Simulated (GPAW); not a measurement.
Computed results, one entry a study.

```xyz
3
Lattice="3.702 0.000 0.000 -1.851 3.206 0.000 0.000 0.000 6.283" Properties=species:S:1:pos:R:3 pbc="T T T" subject="Quasiparticle gap of HfSeS (P3m1) in GPAW" method="DFT, LDA, plane waves, PAW (and 1 further level or step)" program="GPAW 26.7.0" settings_of_one_run="cutoff 450 eV, GPAW PAW setups 1.2.1 data release, 3×3×2 k-mesh, nbands 352" cost="3 runs, 38 s in all on 4 MPI ranks of Intel Xeon 6975P-C (Granite Rapids), shared host (the runs of this entry)" notes="The cell and positions are those that the Materials Project relaxed with its own functionals (PBE, PBE+U or r2SCAN), kept fixed. Limits: no spin-orbit coupling. Only 2 of the mesh’s irreducible points were corrected, so a valley elsewhere could overtake. Bands and cutoff are finite, so the gap is not at the basis limit. The miss can reach some tenths of an eV and take either sign; the mesh is an error of its own. The 3×3×2 mesh is coarse for this cell, which bears on the long-range parts of exchange and screening." lda_gap="0.65 eV, indirect" g0w0_gap_on_the_mesh="1.86 eV" g0w0_gap_over_the_zone_rigid_shift="1.68 eV" gw_settings="3×3×2 mesh, 159 bands, screening to 96 eV, Godby-Needs plasmon pole" known_limits="not at the basis limit; no spin-orbit coupling; coarse k mesh"
Hf    1.851    1.069    6.209
Se    0.000    0.000    1.524
S     0.000    2.137    4.834
```

[Paths, hosts, dates, memory and timing lines, banners, echoed tables and standing remarks are left out of the program output.]

[Logs are printed without paths, hosts, clocks, repeated set-up lines and the standing remarks that a program may print on its own settings, such as how far it seeks lower states.]

[Runs of the session that timed out or met a known fault of the program may be left out.]

[Hosts, paths, dates, database ids (printed as entryN), source tags and the programs' standing remarks are cut or masked in the printed files.]
